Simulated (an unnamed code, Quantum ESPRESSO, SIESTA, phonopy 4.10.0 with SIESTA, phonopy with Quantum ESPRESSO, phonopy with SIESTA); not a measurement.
MnO (Manganosite), space group Fm-3m: vibrational modes at Γ.

Level of theory: DFT PBEsol, numerical atomic orbitals (SZP), PseudoDojo norm-conserving pseudopotentials converted to PSML, collinear spin, in phonopy 4.10.0 with SIESTA 5.4.2. Settings: grid guard on, SZP basis, cutoff 800 Ry, orbital energy shift 0.002 Ry, smearing width 0.1 eV, 16×16×16 k-mesh, own relaxed cell on, 1×1×1 supercell, displacement 0.02 Å, n displaced cells 2, starting moments 4.86 0.28 μB.

No LO-TO term; unit eigenvectors of the mass-weighted matrix. The modes at Γ (shares of kinetic energy by element, %):

| mode | frequency (cm⁻¹) | Mn % | O % |
| --- | --- | --- | --- |
| 1 | 0.0 | 77 | 23 |
| 2 | 0.0 | 77 | 23 |
| 3 | 0.0 | 77 | 23 |
| 4 | 298.2 | 23 | 77 |
| 5 | 298.2 | 23 | 77 |
| 6 | 298.2 | 23 | 77 |

Displacements in mode 6 (298.2 cm⁻¹), the largest set to 1:
```
Mn1  0.00  0.00 -0.29
O2   0.00  0.00  1.00
```

Read off the main features.

The highest mode in this list at Γ, 298.2 cm⁻¹, is mostly motion of O (77 % of the kinetic energy). 2 atoms give 6 modes, of which three are translations at zero and 3 are optical. In the optical mode the centre of mass rests, so O takes the share M(Mn)/(M(O) + M(Mn)) = 77 % of the kinetic energy.

Cost of the run (SIESTA, forces on displaced supercells, PBEsol, spin-polarised, MnO, 2 atoms, k-mesh 16×16×16, basis SZP, supercell 1×1×1): 1.9 min of wall time on 4 threads of Arm Neoverse V1, shared host.

[Host names and launcher messages were left out of these logs when they were recorded.]

[Logs are printed without paths, hosts, clocks, repeated set-up lines and the standing remarks that a program may print on its own settings, such as how far it seeks lower states.]

[Hosts, paths, dates, database ids (printed as entryN), source tags and the programs' standing remarks are cut or masked in the printed files.]

[This study's Quantum ESPRESSO runs used version 7.5.]
